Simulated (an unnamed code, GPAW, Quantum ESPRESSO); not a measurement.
# Bands by layer and vacuum level of trilayer P, part 2 of 8

Wanted: the bands by layer, the work function or ionisation potential, and valence spectra of trilayer P.

unnamed code, Quantum ESPRESSO 7.5 and GPAW 26.7.0; DFT, LDA, plane-wave PAW, default files, scalar-relativistic (the session's first sound run).

So far. Step 2 (The crystal that the slab is cut from): The DOS rests on a finite mesh, so a small value at the Fermi level is uncertain. At the Fermi level the DOS is 0.04 states/eV a cell, a small value.

### Step 3. Relaxation

System of this step: P. The cell holds 12 atoms: 12 P. Cell: a = 4.379 Å, b = 3.316 Å, c = 27.615 Å, α = 90.0°, β = 90.0°, γ = 90.0°. It derives from P. How the cell was made: sheets cut from a layered crystal; 3 sheets. Regions: L1, 2 atoms (2 P); L2, 2 atoms (2 P); L3, 2 atoms (2 P); mid, 2 atoms (2 P); rest, 4 atoms (4 P). Vacuum lies along c.

The cut or typed positions aren't at rest, and spectra shift with geometry, so the relaxation comes first. A dispersion term is on, which sets the spacing of the sheets. Its parameters are those fitted for PBE, a rough choice beside LDA, which binds strongly by itself.

input.yaml reads:

```yaml
crystal:
  lattice:
    - [4.3793, 0.0, 0.0]
    - [0.0, 3.3164, 0.0]
    - [0.0, 0.0, 27.61476816]
  atoms:
    - { symbol: P, position: [0.41932, 0.0, 0.728406194] }
    - { symbol: P, position: [0.08068, 0.5, 0.728406194] }
    - { symbol: P, position: [0.91932, 0.5, 0.651245735] }
    - { symbol: P, position: [0.58068, 0.0, 0.651245735] }
    - { symbol: P, position: [0.41932, 0.5, 0.538580229] }
    - { symbol: P, position: [0.08068, 0.0, 0.538580229] }
    - { symbol: P, position: [0.91932, 0.0, 0.461419771] }
    - { symbol: P, position: [0.58068, 0.5, 0.461419771] }
    - { symbol: P, position: [0.41932, 0.0, 0.348754265] }
    - { symbol: P, position: [0.08068, 0.5, 0.348754265] }
    - { symbol: P, position: [0.91932, 0.5, 0.271593806] }
    - { symbol: P, position: [0.58068, 0.0, 0.271593806] }
kpoints:
  mp_grid: { grid: [6, 6, 1] }
scf:
  occupations: { method: fermi_dirac, width: 0.02 }
  n_extra_bands: 11
hamiltonian:
  xc: lda
  pseudopotentials: { kind: paw }
  dispersion: d3bj
output:
  forces: true
  write_potential: true
  volumetric_format: []
relax:
  f_tol: 0.03
  max_steps: 45
  cell: { fix: [c, alpha, beta] }
```

Run with:

```console
$ dft run input.yaml --threads 4 --pin off --max-ram 12288MiB --backend cpu --events-out ev --progress --plain --runs-dir out
```

Numbers of over 12 decimals in the logs are rounded to 6 here.

The log of the run:

```text
Warning: the engine holds no damping parameters fitted to this dispersion correction and functional, so the run takes those fitted to pbe (hamiltonian.dispersion, under Limitations)
[...]
Crystal: 12 atoms, lattice volume = 401.063 Å³
Basis set: ecut = 420 eV, 7893 PW (Γ)
Bands: 41, of which v1, the nominal top of the filled ones, is band 30 counted from 1 (29 counted from 0)
Symmetry: 8 space group operations
[...]
k-points: 16 of 36
[...]
SCF iter   1: F=—  HF=-8714.926769 eV  |F-HF|=—  |Δ(HF+E_count)|=         —  Δρ=3.69e-3  dr2=1.69e-1  ethr=1.77e-3  ⟨swp⟩=10.9  Hψ=4255  notcnv=0
[...]
SCF iter   7: F=-8714.911814 eV  HF=-8714.911814 eV  |F-HF|=3.49e-8  |Δ(HF+E_count)|=   4.21e-7  Δρ=3.76e-6  dr2=8.03e-8  ethr=1.67e-10  ⟨swp⟩=9.8  Hψ=5748  notcnv=0
SCF 1 converged in 7 iterations: F = -8714.911814 eV  dr2 = 8.03e-8
[...]
relax step   1: F+E_penalty+E_count = -8714.91181425 eV  Δ(F+E_penalty+E_count) = +0.000e0 eV  max|allowed force component| = 1.997e-1 eV/Å  Δτ_max = 0.0000 Å  P = -2.847 GPa  Ω = 401.063 Å³  fix = [c, alpha, beta]  reactions: c -2.093 GPa  (7 SCF iters, dr2 threshold 1.00e-7 eV, accepted)
Crystal: 12 atoms, lattice volume = 370.745 Å³
Basis set: ecut = 420 eV, 7215 PW (Γ)
[...]
iter 1 solved again at ethr=5.30e-4 eV; its pass at ethr=3.10e-3 eV (dr2=3.18e-1 eV) is discarded
[...]
SCF iter   7: F=-8715.357196 eV  HF=-8715.357197 eV  |F-HF|=2.48e-7  |Δ(HF+E_count)|=   5.50e-7  Δρ=3.44e-6  dr2=3.00e-7  ethr=2.00e-9  ⟨swp⟩=12.1  Hψ=5397  notcnv=0
SCF 2 converged in 7 iterations: F = -8715.357196 eV  dr2 = 3.00e-7
[...]
relax step   2: F+E_penalty+E_count = -8715.35719648 eV  Δ(F+E_penalty+E_count) = -4.454e-1 eV  max|allowed force component| = 2.274e-1 eV/Å  Δτ_max = 0.1916 Å  P = -0.822 GPa  Ω = 370.745 Å³  energy of the carried Pulay correction = +5.559e-3 eV  fix = [c, alpha, beta]  reactions: c -1.798 GPa  (7 SCF iters, dr2 threshold 1.20e-6 eV, accepted)
Crystal: 12 atoms, lattice volume = 361.954 Å³
Basis set: ecut = 420 eV, 7131 PW (Γ)
[...]
SCF iter   7: F=-8715.580479 eV  HF=-8715.580479 eV  |F-HF|=6.52e-8  |Δ(HF+E_count)|=   1.33e-7  Δρ=4.52e-6  dr2=9.49e-8  ethr=2.00e-9  ⟨swp⟩=11.6  Hψ=5517  notcnv=0
SCF 3 converged in 7 iterations: F = -8715.580479 eV  dr2 = 9.49e-8
relax step   3: F+E_penalty+E_count = -8715.58047909 eV  Δ(F+E_penalty+E_count) = -2.233e-1 eV  max|allowed force component| = 1.784e-1 eV/Å  Δτ_max = 0.1942 Å  P = -0.147 GPa  Ω = 361.954 Å³  energy of the carried Pulay correction = +7.254e-3 eV  fix = [c, alpha, beta]  reactions: c -0.189 GPa  (7 SCF iters, dr2 threshold 1.20e-6 eV, accepted)
[...]
relax step   4: F+E_penalty+E_count = -8715.64267535 eV  Δ(F+E_penalty+E_count) = -6.220e-2 eV  max|allowed force component| = 3.599e-1 eV/Å  Δτ_max = 0.0670 Å  P = +0.991 GPa  Ω = 346.150 Å³  energy of the carried Pulay correction = +1.040e-2 eV  fix = [c, alpha, beta]  reactions: c +0.117 GPa  (6 SCF iters, dr2 threshold 1.20e-6 eV, accepted)
[...]
relax step   5: F+E_penalty+E_count = -8715.67743088 eV  Δ(F+E_penalty+E_count) = -3.476e-2 eV  max|allowed force component| = 1.863e-1 eV/Å  Δτ_max = 0.0479 Å  P = +0.367 GPa  Ω = 348.986 Å³  energy of the carried Pulay correction = +9.826e-3 eV  fix = [c, alpha, beta]  reactions: c +0.245 GPa  (7 SCF iters, dr2 threshold 1.20e-6 eV, accepted)
[...]
relax step   6: F+E_penalty+E_count = -8715.68986074 eV  Δ(F+E_penalty+E_count) = -1.243e-2 eV  max|allowed force component| = 6.037e-2 eV/Å  Δτ_max = 0.0144 Å  P = -0.045 GPa  Ω = 348.369 Å³  energy of the carried Pulay correction = +9.951e-3 eV  fix = [c, alpha, beta]  reactions: c +0.218 GPa  (7 SCF iters, dr2 threshold 1.20e-6 eV, accepted)
[...]
relax step   7: F+E_penalty+E_count = -8715.68486442 eV  Δ(F+E_penalty+E_count) = +4.996e-3 eV  max|allowed force component| = 5.115e-2 eV/Å  Δτ_max = 0.0339 Å  P = -0.150 GPa  Ω = 344.711 Å³  energy of the carried Pulay correction = +1.069e-2 eV  fix = [c, alpha, beta]  (7 SCF iters, dr2 threshold 2.51e-7 eV, rejected (line search))
[...]
relax step   8: F+E_penalty+E_count = -8715.69337478 eV  Δ(F+E_penalty+E_count) = -3.514e-3 eV  max|allowed force component| = 1.930e-2 eV/Å  Δτ_max = 0.0173 Å  P = -0.002 GPa  Ω = 346.523 Å³  energy of the carried Pulay correction = +1.032e-2 eV  fix = [c, alpha, beta]  reactions: c +0.018 GPa  (10 SCF iters, accepted)
[...]
relax step   9: F+E_penalty+E_count = -8715.69354941 eV  Δ(F+E_penalty+E_count) = -1.746e-4 eV  max|allowed force component| = 1.931e-3 eV/Å  Δτ_max = 0.0016 Å  P = -0.002 GPa  Ω = 346.597 Å³  energy of the carried Pulay correction = +1.031e-2 eV  fix = [c, alpha, beta]  reactions: c +0.008 GPa  (7 SCF iters, dr2 threshold 1.32e-8 eV, accepted)
[...]
SCF iter   5: F=-8715.689231 eV  HF=-8715.689231 eV  |F-HF|=1.46e-10  |Δ(HF+E_count)|=  4.37e-11  Δρ=6.90e-8  dr2=1.16e-10  ethr=1.00e-12  ⟨swp⟩=7.9  Hψ=3826  notcnv=0
SCF 10 converged in 5 iterations: F = -8715.689231 eV  dr2 = 1.16e-10
relax step  10: F+E_penalty+E_count = -8715.68923078 eV  Δ(F+E_penalty+E_count) = +4.319e-3 eV  max|allowed force component| = 2.153e-3 eV/Å  Δτ_max = 0.0000 Å  P = -0.012 GPa  Ω = 346.597 Å³  fix = [c, alpha, beta]  reactions: c -0.001 GPa  stress off target by 2.29e-2 GPa on what of the cell is left free  SCF on the basis re-selected at this cell (its energy is not comparable with the rows above)  (5 SCF iters)
basis re-selected at this cell: Δ(F+E_penalty+E_count) = +4.319e-3 eV, ΔP = -0.011 GPa vs the last step (what re-selecting the basis moved, of the pressure what is left beyond the Pulay correction that the steps carried, after the strain that the cell walked since its last selection, with what the two solves' SCF thresholds leave and, on support functions, any second-order correction that the steps lacked; it is no measure of the basis error at this ecutwfc). The dense FFT grid was sized anew with the basis: this SCF ran on 27×24×192 points, the steps before it on 30×24×192, so part of this shift can come from that change (see relax.cell in the input reference). [rest of the remark cut]
WARN: The output density's exchange-correlation potential varies sharply where the density is thin. Do not read a vacuum level from v_tot or v_xc, or from such a field of the output density. On a cell that repeats whose density bears no net charge and no dipole along the vacuum's axis use v_es (v_loc + v_h of the components); under efield.dipole_correction with no amplitude use v_es + v_field, which holds any externa [...]
SCF converged after 5 iterations
Free energy (F): -8715.689231 eV
[...]
Internal energy: -8715.684334 eV  (E = F + TS)
E sigma→0 (E₀):  -8715.686782 eV
Entropy (-TS):   -0.004897 eV (-0.408 meV/atom)
Fermi energy:    3.379790 eV
[...]
--- Forces (eV/Å), atoms counted from 1 ---
  atom   1  P      0.00215317    -0.00000000     0.00028735
  atom   2  P     -0.00215317     0.00000000     0.00028735
  atom   3  P      0.00096071     0.00000000     0.00065710
  atom   4  P     -0.00096071     0.00000000     0.00065710
  atom   5  P      0.00210279     0.00000000     0.00140074
  atom   6  P     -0.00210279     0.00000000     0.00140074
  atom   7  P      0.00210279     0.00000000    -0.00140074
  atom   8  P     -0.00210279     0.00000000    -0.00140074
  atom   9  P      0.00096071     0.00000000    -0.00065710
  atom  10  P     -0.00096071     0.00000000    -0.00065710
  atom  11  P      0.00215317    -0.00000000    -0.00028735
  atom  12  P     -0.00215317     0.00000000    -0.00028735
  max |Σ_I F_I| component: 1.67e-16 eV/Å
--- Stress (GPa, compression-positive) ---
       -0.022855       0.000000       0.000000
        0.000000      -0.013612       0.000000
        0.000000       0.000000      -0.000732
  P = ⅓ Tr σ = -0.0124 GPa (-0.124 kbar)
--- Band table (eV; the first three rows and the last of 16) ---
  k-point 0: bands = [... 26 lower, 0.8565, 2.4671, 2.5006, 3.2935, 3.3410, 3.8204, 3.8261, 4.0374, ... 7 higher]
  k-point 1: bands = [... 26 lower, 1.3387, 2.7389, 2.7835, 2.9718, 3.0461, 4.1009, 5.2232, 5.5611, ... 7 higher]
  k-point 2: bands = [... 26 lower, 1.3799, 1.5905, 1.6288, 2.0233, 3.5450, 3.6422, 3.9643, 4.2591, ... 7 higher]
  k-point 15: bands = [... 26 lower, 0.5342, 0.5342, 0.8553, 0.8553, 4.8362, 4.8362, 5.1387, 5.1387, ... 7 higher]
--- Relaxed structure (9 steps of the walk, 8 accepted, 1 SCFs on fresh bases) ---
  F+E_penalty+E_count = -8715.68923078 eV   max|allowed force component| = 2.153e-3 eV/Å   (the final SCF, on the basis selected at the relaxed cell)
  cell:  # Å, volume = 346.5973 Å³
    - [3.751818, 0.0, 0.0]
    - [0.0, 3.345353, 0.0]
    - [0.0, 0.0, 27.61476816]
  atoms:
    - { symbol: P, position: [0.444175, 0, 0.716969] }
    - { symbol: P, position: [0.055825, 0.5, 0.716969] }
    - { symbol: P, position: [0.944987, 0.5, 0.637527] }
    - { symbol: P, position: [0.555013, 0, 0.637527] }
    - { symbol: P, position: [0.443858, 0.5, 0.539855] }
    - { symbol: P, position: [0.056142, 0, 0.539855] }
    - { symbol: P, position: [0.943858, 0, 0.460145] }
    - { symbol: P, position: [0.556142, 0.5, 0.460145] }
    - { symbol: P, position: [0.444987, 0, 0.362473] }
    - { symbol: P, position: [0.055013, 0.5, 0.362473] }
    - { symbol: P, position: [0.944175, 0.5, 0.283031] }
    - { symbol: P, position: [0.555825, 0, 0.283031] }
```

Wall time 33 s (4 threads of Intel Xeon Platinum 8488C (Sapphire Rapids), shared host); peak memory 0.91 GiB; 2 min of CPU time.

Relaxation path:

| step | energy less that of the first step (eV) | largest force component (eV/Å) | pressure (GPa) | volume (Å³) |
| --- | --- | --- | --- | --- |
| 1 | 0.0000 | 0.1997 | -2.85 | 401.06 |
| 2 | -0.4454 | 0.2274 | -0.82 | 370.75 |
| 3 | -0.6687 | 0.1784 | -0.15 | 361.95 |
| 4 | -0.7309 | 0.3599 | 0.99 | 346.15 |
| 5 | -0.7656 | 0.1863 | 0.37 | 348.99 |
| 6 | -0.7780 | 0.0604 | -0.04 | 348.37 |
| 7 | -0.7731 | 0.0511 | -0.15 | 344.71 |
| 8 | -0.7816 | 0.0193 | 0.00 | 346.52 |
| 9 | -0.7817 | 0.0019 | 0.00 | 346.60 |
| 10* | -0.7774 | 0.0022 | -0.01 | 346.60 |

Relaxation steps marked * repeat the geometry before them on a plane-wave basis chosen anew for their cell, so energy and pressure can jump there. Relaxation step 7 was tried and not accepted.

Forces are held to the 8 operations that the run works with; a distortion that breaks them can't arise in this run.

| cell as run | before | after | change |
| --- | --- | --- | --- |
| a (Å) | 4.379 | 3.752 | -14.3 % |
| b (Å) | 3.316 | 3.345 | +0.9 % |

The atoms that moved most (Å, along periodic axes as changes of fractional coordinates times the final cell, across vacuum about the mean position):

| atom | dx | dy | dz | length |
| --- | --- | --- | --- | --- |
| P9 | 0.096 | 0.000 | 0.379 | 0.391 |
| P10 | -0.096 | 0.000 | 0.379 | 0.391 |
| P4 | -0.096 | 0.000 | -0.379 | 0.391 |
| P3 | 0.096 | 0.000 | -0.379 | 0.391 |
| P1 | 0.093 | 0.000 | -0.316 | 0.329 |
| P2 | -0.093 | 0.000 | -0.316 | 0.329 |
| P12 | -0.093 | 0.000 | 0.316 | 0.329 |
| P11 | 0.093 | 0.000 | 0.316 | 0.329 |

This step gave:

| Property | Result |
| --- | --- |
| free energy | -8715.6892 eV |
| energy at zero smearing | -8715.6868 eV |
| smearing term TS | 0.004897 eV |
| Fermi energy | 3.380 eV |
| pressure | -0.01240 GPa |
| work function, upper face | 4.449 eV |
| work function, lower face | 4.449 eV |

The relaxation ends with a largest force component of 0.0022 eV/Å.

### Step 4. Bands by layer

This is the main run. States are solved along the surface zone's path and weighed by where they lie along the normal, since photoemission sees the top layers.

input.yaml reads:

```yaml
crystal:
  lattice:
    - [3.7518180695, 0.0, 0.0]
    - [0.0, 3.3453534921, 0.0]
    - [0.0, 0.0, 27.61476816]
  atoms:
    - { symbol: P, position: [0.4441754987, 0.0, 0.7169692873] }
    - { symbol: P, position: [0.0558245013, 0.5, 0.7169692873] }
    - { symbol: P, position: [0.9449869514, 0.5, 0.6375274325] }
    - { symbol: P, position: [0.5550130486, 0.0, 0.6375274325] }
    - { symbol: P, position: [0.4438579343, 0.5, 0.5398548454] }
    - { symbol: P, position: [0.0561420657, 0.0, 0.5398548454] }
    - { symbol: P, position: [0.9438579343, 0.0, 0.4601451546] }
    - { symbol: P, position: [0.5561420657, 0.5, 0.4601451546] }
    - { symbol: P, position: [0.4449869514, 0.0, 0.3624725675] }
    - { symbol: P, position: [0.0550130486, 0.5, 0.3624725675] }
    - { symbol: P, position: [0.9441754987, 0.5, 0.2830307127] }
    - { symbol: P, position: [0.5558245013, 0.0, 0.2830307127] }
kpoints:
  mp_grid: { grid: [8, 8, 1] }
scf:
  occupations: { method: fermi_dirac, width: 0.02 }
  n_extra_bands: 12
hamiltonian:
  xc: lda
  pseudopotentials: { kind: paw }
output:
  forces: true
  write_potential: true
  volumetric_format: []
  efg: { contact_densities: true }
  dos:
    projected: true
    de: 0.05
    e_range: [-30, 12]
    method: { smearing: { sigma: 0.12, scheme: gaussian } }
  eigenstates:
    kpoints:
      - [0.5, 0.0, 0.0]
      - [0.4375, 0.0, 0.0]
      - [0.375, 0.0, 0.0]
      - [0.3125, 0.0, 0.0]
      - [0.25, 0.0, 0.0]
      - [0.1875, 0.0, 0.0]
      # [... 28 more points ...]
      - [0.5, 0.1, 0.0]
      - [0.5, 0.05, 0.0]
    e_range: [-8.0, 6.0]
    unfold:
      supercell_matrix: [[1, 0, 0], [0, 1, 0], [0, 0, 1]]
      layers:
        axis: 3
        edges: [0.138181, 0.411309, 0.411409, 0.588591, 0.588691, 0.861818]
```

The log of the run:

```text
[...]
Crystal: 12 atoms, lattice volume = 346.597 Å³
Basis set: ecut = 420 eV, 6831 PW (Γ)
Bands: 42, of which v1, the nominal top of the filled ones, is band 30 counted from 1 (29 counted from 0)
Symmetry: 8 space group operations
[...]
k-points: 25 of 64
[...]
SCF iter   1: F=—  HF=-8710.868915 eV  |F-HF|=—  |Δ(HF+E_count)|=         —  Δρ=4.51e-3  dr2=1.24e-1  ethr=1.77e-3  ⟨swp⟩=10.5  Hψ=6939  notcnv=0  defer=11
[...]
SCF iter   8: F=-8710.855160 eV  HF=-8710.855160 eV  |F-HF|=1.44e-8  |Δ(HF+E_count)|=   5.49e-8  Δρ=2.16e-6  dr2=2.53e-8  ethr=1.67e-10  ⟨swp⟩=18.0  Hψ=10552  notcnv=0
SCF 1 converged in 8 iterations: F = -8710.855160 eV  dr2 = 2.53e-8
[...]
NSCF: frozen V_eff on 36 k-points
[...]
SCF converged after 8 iterations
Free energy (F): -8710.855160 eV
[...]
Internal energy: -8710.851062 eV  (E = F + TS)
E sigma→0 (E₀):  -8710.853111 eV
Entropy (-TS):   -0.004098 eV (-0.342 meV/atom)
Fermi energy:    3.325511 eV
[...]
--- Forces (eV/Å), atoms counted from 1 ---
  atom   1  P     -0.00774342     0.00000000     0.14052146
  atom   2  P      0.00774342     0.00000000     0.14052146
  atom   3  P      0.07722027    -0.00000000     0.02266368
  atom   4  P     -0.07722027     0.00000000     0.02266368
  atom   5  P      0.10082901     0.00000000    -0.00717283
  atom   6  P     -0.10082901     0.00000000    -0.00717283
  atom   7  P      0.10082901     0.00000000     0.00717283
  atom   8  P     -0.10082901     0.00000000     0.00717283
  atom   9  P      0.07722027    -0.00000000    -0.02266368
  atom  10  P     -0.07722027     0.00000000    -0.02266368
  atom  11  P     -0.00774342     0.00000000    -0.14052146
  atom  12  P      0.00774342     0.00000000    -0.14052146
  max |Σ_I F_I| component: 2.78e-16 eV/Å
[...]
atom   1  P  V_zz =    -6.302722   η = 0.1916   by run symmetry: allowed
            electrostatic potential = -1488.999903 V   contact ρ = 15886.975627 e/Å³
  atom   2  P  V_zz =    -6.302722   η = 0.1916   by run symmetry: allowed
            electrostatic potential = -1488.999903 V   contact ρ = 15886.975627 e/Å³
  atom   3  P  V_zz =    -5.045623   η = 0.2093   by run symmetry: allowed
            electrostatic potential = -1488.874328 V   contact ρ = 15887.379078 e/Å³
  atom   4  P  V_zz =    -5.045623   η = 0.2093   by run symmetry: allowed
            electrostatic potential = -1488.874328 V   contact ρ = 15887.379078 e/Å³
  atom   5  P  V_zz =    -5.092094   η = 0.2000   by run symmetry: allowed
            electrostatic potential = -1488.836209 V   contact ρ = 15887.258703 e/Å³
  atom   6  P  V_zz =    -5.092094   η = 0.2000   by run symmetry: allowed
            electrostatic potential = -1488.836209 V   contact ρ = 15887.258703 e/Å³
  atom   7  P  V_zz =    -5.092094   η = 0.2000   by run symmetry: allowed
            electrostatic potential = -1488.836209 V   contact ρ = 15887.258703 e/Å³
  atom   8  P  V_zz =    -5.092094   η = 0.2000   by run symmetry: allowed
            electrostatic potential = -1488.836209 V   contact ρ = 15887.258703 e/Å³
  atom   9  P  V_zz =    -5.045623   η = 0.2093   by run symmetry: allowed
            electrostatic potential = -1488.874328 V   contact ρ = 15887.379078 e/Å³
  atom  10  P  V_zz =    -5.045623   η = 0.2093   by run symmetry: allowed
            electrostatic potential = -1488.874328 V   contact ρ = 15887.379078 e/Å³
  atom  11  P  V_zz =    -6.302722   η = 0.1916   by run symmetry: allowed
            electrostatic potential = -1488.999903 V   contact ρ = 15886.975627 e/Å³
  atom  12  P  V_zz =    -6.302722   η = 0.1916   by run symmetry: allowed
            electrostatic potential = -1488.999903 V   contact ρ = 15886.975627 e/Å³
--- Band table (eV; the first three rows and the last of 25) ---
  k-point 0: bands = [... 26 lower, 0.8597, 2.4710, 2.4995, 3.2968, 3.3377, 3.8233, 3.8305, 4.0410, ... 8 higher]
  k-point 1: bands = [... 26 lower, 1.1415, 2.6495, 2.7396, 3.2415, 3.3289, 3.9828, 4.7934, 4.9958, ... 8 higher]
  k-point 2: bands = [... 26 lower, 1.6116, 2.0751, 2.4099, 2.5057, 3.1758, 4.3740, 4.5518, 4.7765, ... 8 higher]
  k-point 24: bands = [... 26 lower, 0.5316, 0.5316, 0.8601, 0.8601, 4.8377, 4.8377, 5.1361, 5.1361, ... 8 higher]
```

It took 11 s on 4 threads; peak memory 0.92 GiB; 42 s of CPU time.

Numbers from this step:

```yaml
free_energy: -8710.8552 eV
energy_at_zero_smearing: -8710.8531 eV
smearing_term_ts: 0.004098 eV
fermi_energy: 3.326 eV
share_of_occupied_states_in_no_projected_shell: 0.0181 of the occupied states in the window
dos_at_the_fermi_level: 2.571 states/eV/cell
work_function_upper_face: 4.499 eV
work_function_lower_face: 4.499 eV
```

A(k,E), total over k along the path and E. Zero: Fermi level.

Values in eV⁻¹, 12 rows by 16 columns, each cell a mean:
```
9.8 6.7 3.5 2.0 2.7 2.0 4.5 6.3 3.5 3.6 2.1 3.7 3.0 2.3 4.4 8.8
2.2 3.3 2.1 4.1 2.4 1.1 3.5 4.8 5.4 0.6 0.1 0.2 0.1 0.1 0.4 1.8
2.7 2.6 2.2 2.5 2.8 2.2 1.4 1.8 1.4 0.1 0.1 0.1 0.1 0.1 0.8 2.9
3.5 1.1 3.8 2.4 1.9 2.6 1.3 0.3 0.3 0.2 0.1 0.1 0.1 0.2 3.5 4.4
1.0 2.6 2.5 0.6 0.6 1.7 5.5 4.1 4.7 2.5 0.9 0.3 0.9 2.6 2.4 0.3
3.0 3.9 2.8 4.6 5.1 5.3 4.2 6.9 3.6 3.8 4.1 5.4 3.9 3.2 2.9 2.3
6.5 3.3 1.6 3.1 2.0 0.6 0.7 3.2 5.0 1.7 2.4 1.6 2.5 4.0 0.9 5.9
2.3 4.7 4.4 3.2 2.3 0.9 3.8 3.6 3.0 5.1 0.8 0.2 1.6 2.5 4.0 3.6
1.6 1.1 4.4 5.8 6.7 6.7 4.3 2.8 3.9 2.3 2.9 1.1 3.5 2.4 4.3 1.6
1.2 0.8 1.4 2.2 3.0 2.6 1.3 1.3 1.7 4.4 3.6 5.6 2.3 1.3 3.1 1.2
0.2 1.0 1.4 1.2 1.2 2.7 1.3 0.2 0.1 2.3 5.4 4.4 2.4 4.0 0.3 0.1
0.0 0.9 2.0 0.8 1.0 1.7 1.2 0.0 0.0 0.1 1.9 3.7 4.5 2.1 0.1 0.0
```
Columns: k along the path (Å⁻¹) from 0 to 3.55 (not evenly spaced); rows upwards: E (eV) from -7.7 to 1.77.

A(k,E), top over k along the path and E. Zero: Fermi level.

Ten even steps from '0' (0.01 eV⁻¹) to '9' (4.45 eV⁻¹), each cell a mean:
```
9855540111200244554306113344322222539
5455213111200332364231000000000000675
0131013434111024333340000000000000020
0144101122200012224310000000000000000
0301411222230100110100000000000000010
6000122111224100000000000000000000676
2200151211000310000000000000000003202
0231113000000122100010000000000023000
0012112000011146533542200000002241000
0001211411224444676344123333321220000
2443222445553211136002332353333232222
8423101132200000033600222202101400028
1541300020000000310251000000124111171
3025341213000013122135200000023323733
0111355421401244433302420000121001510
0110017444566642121350232000221225000
2001111223452200102223023202310004222
0100010021232011010014202454200060000
0010100100002200000000531242000320000
0000002111111210000000155543212500000
0000020000000210000000002343435000000
0000211000010020000000000002231000000
```
Columns: k along the path (Å⁻¹) from 0 to 3.55 (not evenly spaced); rows upwards: E (eV) from -7.7 to 1.77.

(Part 2 of 8 ends here.)

[Logs are printed without paths, hosts, clocks, repeated set-up lines and the standing remarks that a program may print on its own settings, such as how far it seeks lower states.]

[Hosts, paths, dates, database ids (printed as entryN), source tags and the programs' standing remarks are cut or masked in the printed files.]

[Maps of the electrostatic potential energy from the unnamed code leave out the sawtooth potential of an applied field or a dipole correction, so their vacuum need not be flat; work functions include it.]
